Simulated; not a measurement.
## Cost against accuracy in the optics of NiH2S2 (model structure)

How far do the settings move the optical read-outs of NiH2S2 (model structure)? The cell was made here by substitution or stacking, whether or not such a phase is known.

Main program and level: unnamed code; DFT, PBE+U, plane-wave PAW, default files, scalar-relativistic, independent-particle optical response without local fields.

### Step 1. Starting point

The cell holds 5 atoms: 1 Ni, 2 S and 2 H. Cell: a = 3.842 Å, b = 3.838 Å, c = 33.516 Å, α = 90.0°, β = 90.0°, γ = 60.0°. All O replaced by S in a single layer of NiH2O2. Vacuum lies along c. The height across the vacuum is the one that the program set for its solve, not the one typed.

### Step 2. Relaxation

Spectra hang on bond lengths, so the cell is first brought to its minimum.

This step: DFT, PBE+U, plane-wave PAW, default files, scalar-relativistic, relaxation.

input.yaml reads:

```yaml
crystal:
  lattice:
    - [3.84171174, 0.0, 0.0]
    - [1.91683525, 3.32524001, 0.0]
    - [0.0, 0.0, 19.97958567]
  atoms:
    - { symbol: Ni, position: [0.66766804, 0.66640005, 0.49999376], spin: 1.0 }
    - { symbol: S, position: [0.0, 0.0, 0.43752231] }
    - { symbol: S, position: [0.33386104, 0.33463996, 0.56244883] }
    - { symbol: H, position: [0.00499622, 0.99027382, 0.37842345] }
    - { symbol: H, position: [0.33617857, 0.33759245, 0.62157655] }
  periodic: [true, true, false]
magnetization:
  spin_polarized: true
kpoints:
  mp_grid: { grid: [8, 8, 1] }
scf:
  occupations: { method: fermi_dirac, width: 0.05 }
hamiltonian:
  xc: pbe
  pseudopotentials: { kind: paw }
  hubbard: [{ species: Ni, l: d, u_eff: 6.2 }]
output:
  forces: true
  stress: true
relax:
  f_tol: 0.02
  max_steps: 50
  cell: {}
```

On the command line:

```sh
> dft run input.yaml --threads 4 --pin off --max-ram 8192MiB --backend cpu --events-out ev --progress --plain --runs-dir out
```

Numbers of over 12 decimals in the logs are rounded to 6 here.

The log of the run:

```text
[...]
cell:  # Å, volume = 415.6169 Å³
    - [3.784373, 0.00228776, 0]
    - [1.890206, 3.277902, 0]
    - [0, 0, 33.516196]
  atoms:
    - { symbol: Ni, position: [0.668653, 0.665678, 0.298054] }
    - { symbol: S, position: [0.00192218, -0.000890443, 0.263298] }
    - { symbol: S, position: [0.335310, 0.332313, 0.332811] }
    - { symbol: H, position: [0.00147914, 0.999908, 0.222909] }
    - { symbol: H, position: [0.335340, 0.331899, 0.373200] }
[key lines of the parts left out:]
SCF converged after 9 iterations
Magnetization: 2.0000 μB (17.0000 up, 15.0000 down)
Free energy (F): -7674.448416 eV
Fermi energy:    -3.269820 eV
P = ½ c Tr σ = -0.0189 N/m
```

Elapsed: 2 min, on 4 threads of Intel Xeon Platinum 8488C (Sapphire Rapids), shared host; peak memory 1.3 GiB.

With the open boundary the program solves in a cell lengthened to 33.5 Å along the normal; volumes below are of that cell.

The steps of the relaxation:

```tsv
step	energy less that of the first step (eV)	largest force component (eV/Å)	volume (Å³)
1	0.0000	7.3372	428.16
2	-0.8098	2.6251	431.93
3	-1.0308	0.7236	421.51
4	-1.0526	0.3514	419.57
5	-1.0615	0.0063	416.52
6	-1.0618	0.0031	415.62
7*	-1.0607	0.0036	415.62
7*	-1.0607	0.0036	415.62
```

Relaxation steps marked * repeat the geometry before them on a plane-wave basis chosen anew for their cell, so energy and pressure can jump there.

```tsv
cell as run	before	after	change
a (Å)	3.842	3.784	-1.5 %
b (Å)	3.838	3.784	-1.4 %
γ (°)	60.04	60.00	-0.1 %
```

The atoms that moved most (Å, along periodic axes as changes of fractional coordinates times the final cell, across vacuum about the mean position):

```tsv
atom	dx	dy	dz	length
H4	0.005	0.032	-0.090	0.095
H5	-0.014	-0.019	0.089	0.092
S2	0.006	-0.003	0.083	0.083
S3	0.001	-0.008	-0.083	0.083
```

The relaxed structure:

```cif
data_structure
_symmetry_space_group_name_H-M 'P 1'
_symmetry_Int_Tables_number 1
_cell_length_a 3.7844
_cell_length_b 3.7838
_cell_length_c 33.5162
_cell_angle_alpha 90.000
_cell_angle_beta 90.000
_cell_angle_gamma 59.995
_cell_volume 415.62
loop_
_atom_site_label
_atom_site_type_symbol
_atom_site_fract_x
_atom_site_fract_y
_atom_site_fract_z
_atom_site_occupancy
Ni1 Ni 0.66865 0.66568 0.29805 1
S2 S 0.00192 0.99911 0.26330 1
S3 S 0.33531 0.33231 0.33281 1
H4 H 0.00148 0.99991 0.22291 1
H5 H 0.33534 0.33190 0.37320 1
```

The relaxation ends with a largest force component of 0.0036 eV/Å.

### Step 3. Spectrum

The spectrum is a sum over vertical transitions between filled and empty bands at the fixed density, so many empty bands are needed.

This step: DFT, PBE+U, plane-wave PAW, default files, scalar-relativistic, independent-particle optical response without local fields.

input.yaml reads:

```yaml
crystal:
  lattice:
    - [3.7843731441, 0.0022877578, 0.0]
    - [1.8902061573, 3.277901686, 0.0]
    - [0.0, 0.0, 33.5161963848]
  atoms:
    - { symbol: Ni, position: [0.6686528248, 0.6656775487, 0.2980543454], spin: 1.0 }
    - { symbol: S, position: [0.0019221809, -0.0008904431, 0.2632983336] }
    - { symbol: S, position: [0.3353101474, 0.3323126031, 0.3328106892] }
    - { symbol: H, position: [0.0014791383, 0.999907541, 0.2229093198] }
    - { symbol: H, position: [0.3353395785, 0.3318990303, 0.3731997259] }
  periodic: [true, true, false]
magnetization:
  spin_polarized: true
kpoints:
  mp_grid: { grid: [8, 8, 1] }
scf:
  occupations: { method: gaussian, width: 0.02 }
hamiltonian:
  xc: pbe
  pseudopotentials: { kind: paw }
  hubbard: [{ species: Ni, l: d, u_eff: 6.2 }]
output:
  optics:
    e_range: [0, 12]
    de: 0.05
    sigma: 0.1
    nscf_kmesh: { grid: [12, 12, 1] }
    bands: { spectra_wanted_up_to: 12 }
```

The log of the run:

```text
[...]
Crystal: 5 atoms, lattice volume = 415.617 Å³
Basis set: ecut = 420 eV, 8165 PW (Γ)
Bands: 22, of which v1, the nominal top of the filled ones, is band 16 counted from 1 (15 counted from 0)
[...]
k-points: 34 of 64 (time reversal used)
[...]
SCF 1 converged in 29 iterations: F = -7674.448428 eV  dr2 = 4.38e-12
[...]
SCF converged after 29 iterations
Magnetization: 2.0000 μB (17.0000 up, 15.0000 down)
[...]
Free energy (F): -7674.448428 eV
[...]
Fermi energy:    -3.260671 eV
[...]
(head of the table of spectra)
# eps_inf(xx yy zz) = 1.775368 1.775609 1.696401
# eps_inf_bands = all
# eps_inf_summed_bands(xx yy zz) = 1.761130 1.761374 1.683849
# eps_inf_completed(xx yy zz) = 1.775368 1.775609 1.696401
# k_sum = mesh_cells
# eps2_relative_error = 0.0010
# eps_inf_relative_error = 0.0043
# f_sum_n_eff(xx yy zz) = 15.191609 15.191632 15.765990 of n_electrons = 32.000000
# f_sum_n_eff_momentum_only(xx yy zz) = 16.371717 16.372255 17.393785
# n_bands = 69
# n_bands_set_by = photon_energy
# valid_up_to_ev = 16.302669
# evaluated_top_ev = 124.400000
# all_electron_strengths = true
# band_completion = completed
# lanczos_steps = 8
# wanted_up_to_ev = 12.000000
# change_inside_cells = 0.0004 (estimated)
```

Elapsed: 4.3 min, on 4 threads; peak memory 3.9 GiB.

This step gave:

```
magnetization                                         : 2 μB
absolute magnetization                                : 2.063 μB
site moments                                          : 1.599, 0.03504, 0.03504, 0.003680, 0.003680 μB
static polarisability along x                         : 2.068 Å
onset (0.5 % absorbance, or the direct gap if higher) : 2.728 eV
strongest absorbance peak                             : 6.908 eV
peak absorbance                                       : 17.19 %
least direct gap on the mesh                          : 2.728 eV
bands summed                                          : 69
spectra valid up to                                   : 16.30 eV
program's estimate of the k-sum error in Im epsilon   : 0.1 %
electrons in the f-sum                                : 15.19
```

Table of absorbance of the free sheet, E ∥ x or y by photon energy; read off at these points:

photon energy (eV), absorbance of the free sheet, E ∥ x or y (%) and a bar:
```
    2.250        0.0 
    2.500        0.0 
    2.750        2.2 ####
    3.000        2.8 #####
    3.250        3.1 #####
    3.500        3.4 ######
    3.750        4.7 ########
    4.000        5.8 ##########
    4.250        6.3 ###########
    4.500        7.6 #############
    4.750        3.6 ######
    5.000        2.6 ####
    5.250        1.6 ###
    5.500        1.6 ###
    5.750        2.9 #####
    6.000        5.7 ##########
    6.250       10.4 ##################
    6.400       13.5 ########################
    6.500       13.0 #######################
    6.750       13.4 #######################
    6.900       17.2 ##############################
    7.000       15.6 ###########################
    7.250       11.7 ####################
    7.500       10.4 ##################
    7.750        9.9 #################
    8.000       10.0 #################
    8.250       11.0 ###################
    8.450       12.0 #####################
    8.500       11.9 #####################
    8.750       11.2 ####################
    9.000       10.5 ##################
    9.250       10.8 ###################
    9.500       10.5 ##################
    9.750        9.8 #################
   10.000       10.9 ###################
   10.050       11.2 ####################
   10.250        9.5 #################
   10.400       10.9 ###################
   10.500       10.4 ##################
   10.750        8.6 ###############
   11.000        8.6 ###############
   11.250        8.3 ###############
   11.500        8.7 ###############
   11.750        7.1 ############
   12.000        6.8 ############
```

The most distinct maxima of the absorbance of the free sheet, E ∥ x or y lie at 4.45, 6.90 and 8.45 eV, the highest at 6.9 eV. 

### Step 4. Settings drawn wide

A setting or two is moved away from the usual value to see whether the spectrum cares.

input.yaml, as its differences from that of step 3:

```diff
@@ -29 +29,3 @@
     bands: { spectra_wanted_up_to: 12 }
+basis:
+  ecutwfc: "25.7 Ry"
```

The log of the run:

```text
Warning: basis.ecutwfc = 349.666313 eV is below the records' recommended 420 eV, and the density's cutoff is lower with it unless basis.ecutrho_ratio is high enough to keep the records' density cutoff: compare with a run at a higher cutoff
[...]
Crystal: 5 atoms, lattice volume = 415.617 Å³
Basis set: ecut = 349.666313 eV, 6103 PW (Γ)
Bands: 22, of which v1, the nominal top of the filled ones, is band 16 counted from 1 (15 counted from 0)
Symmetry: 1 space group operations
[...]
k-points: 34 of 64 (time reversal used)
[...]
Starting moments: Σ|m| = 1 μB on 1 of 5 sites
[...]
SCF iter   1: F=—  HF=-7674.716073 eV  |F-HF|=—  |Δ(HF+E_count)|=         —  Δρ=5.22e-2 (↑1.93e-2 ↓5.22e-2)  dr2=1.84e1  dr2_m=1.17e0  M=0.031 μB ∫|m|=0.325 μB  β_m=0.30  ethr=3.10e-3  ⟨swp⟩=12.6  Hψ=11131  notcnv=0
[...]
SCF iter  29: F=-7674.417199 eV  HF=-7674.417199 eV  |F-HF|=1.91e-11  |Δ(HF+E_count)|=  7.91e-11  Δρ=4.08e-8 (↑9.89e-9 ↓4.08e-8)  dr2=7.76e-12  dr2_m=1.16e-12  M=2.000 μB ∫|m|=2.096 μB  ethr=1.00e-12  ⟨swp⟩=15.1  Hψ=7603  notcnv=0
SCF 1 converged in 29 iterations: F = -7674.417199 eV  dr2 = 7.76e-12
[...]
NSCF: frozen V_eff on 74 k-points
output.optics: what the bands over the 69 summed would add to eps1, eps2 and the energy-loss function is held between a lower and an upper bound (7 Lanczos steps). eps1, eps2 and their loss function (loss_summed_bands) are given on every row as the summed bands alone make them. Along an axis, on a row where the two bounds hold the loss function to about 1 % of the greater of itself and 0.5 % of |1/eps|, its cell (loss_completed) is given, with the completed eps1 and eps2 that it is formed of (a cell that is left empty reads nan in the table and null in the record). The two bounds hold it so along every axis on all 241 rows up to 12.000 eV. [rest of the remark cut]
SCF converged after 29 iterations
Magnetization: 2.0000 μB (17.0000 up, 15.0000 down)
Absolute magnetization: 2.0942 μB (∫|ρ↑−ρ↓|, with the PAW one-centre terms)
[...]
Per-site moments (μB) at R_I (Å): [(1.597485, 1.021104), (0.035056, 0.558397), (0.035056, 0.558396), (0.00369187, 0.558397), (0.00369289, 0.558396)]
Free energy (F): -7674.417199 eV
[...]
Internal energy: -7674.417199 eV  (E = F + TS)
E sigma→0 (E₀):  -7674.417199 eV
Fermi energy:    -3.264367 eV
[...]
--- Band table (eV; the first three rows and the last of 68) ---
  k-point 0 ↑: bands = [... 12 lower, -8.4501, -4.8304, -4.8299, -4.4426, -4.4413, -1.4067, -0.7713, -0.4188, ... 2 higher]
  k-point 1 ↑: bands = [... 12 lower, -8.3364, -5.6414, -5.2070, -4.7891, -4.2960, -1.0936, -0.6136, 0.1758, ... 2 higher]
  k-point 2 ↑: bands = [... 12 lower, -8.1643, -6.8519, -5.8155, -5.6237, -4.2146, -0.5118, -0.2065, 0.5717, ... 2 higher]
  k-point 33 ↓: bands = [... 12 lower, -6.7610, -6.3492, -5.6908, -2.2723, -1.7122, 0.1492, 0.3441, 0.8445, ... 2 higher]
  the weakly bound empty levels are not read free of the cell's end (hubbard_term)
Occupation matrices written to <dir>
```

It took 3.2 min on 4 threads; peak memory 3.4 GiB; 11 min of CPU time.

The run finished with changed settings (basis.ecutwfc = "25.7 Ry"); it serves as a test.

The static polarisability stays at 2.07 Å, the least direct gap goes from 2.73 to 2.72 eV, the onset goes from 2.73 to 2.72 eV and the strongest peak stays at 6.91 eV, in 74 % of the base run's time.

The runs together. Table of absorbance of the free sheet by photon energy; read off at these points:

```tsv
photon energy (eV)	sound run (%)	this run (%)
2.250	0	0
2.500	0.00286	0.00413
2.750	2.21	2.32
3.000	2.82	2.83
3.250	3.08	3.08
3.500	3.40	3.40
3.750	4.68	4.81
4.000	5.84	5.87
4.250	6.35	6.41
4.400	8.32	8.37
4.500	7.59	7.39
4.750	3.58	3.53
5.000	2.55	2.54
5.250	1.55	1.55
5.500	1.62	1.62
5.750	2.91	2.88
6.000	5.70	5.64
6.250	10.4	10.3
6.400	13.5	13.5
6.500	13.0	13.0
6.750	13.4	13.3
6.900	17.2	17.1
7.000	15.6	15.7
7.250	11.7	11.7
7.500	10.4	10.4
7.750	9.87	9.90
8.000	9.98	10.0
8.250	11.0	11.0
8.450	12.0	12.0
8.500	11.9	11.9
8.750	11.2	11.2
9.000	10.5	10.5
9.250	10.8	10.8
9.500	10.5	10.5
9.750	9.79	9.79
10.000	10.9	10.9
10.050	11.2	11.3
10.250	9.47	9.44
10.400	10.9	10.9
10.500	10.4	10.4
10.750	8.61	8.63
11.000	8.64	8.65
11.250	8.30	8.30
11.500	8.67	8.66
11.750	7.10	7.08
12.000	6.83	6.84
```

### Step 5. Summary of results

- static polarisability along x: 2.07 Å
- onset (0.5 % absorbance, or the direct gap if higher): 2.73 eV
- strongest absorbance peak: 6.91 eV
- peak absorbance: 17.2 %

Lines 0.1 eV wide carry a tail of absorption under the direct gap, past the threshold already at 2.64 eV. Excitons and phonon-assisted transitions are missing, and so are local fields. In the base run ε includes the program's bounded estimate of what the bands above those summed add. The magnetic state comes from one start and need not be the lowest. In the base run the cell is 33.5 Å high, and the in-plane polarisability is (ε − 1) times that height over 4π; a run in another cell uses its own height.

[Logs are printed without paths, hosts, clocks, repeated set-up lines and the standing remarks that a program may print on its own settings, such as how far it seeks lower states.]

[Hosts, paths, dates, database ids (printed as entryN), source tags and the programs' standing remarks are cut or masked in the printed files.]
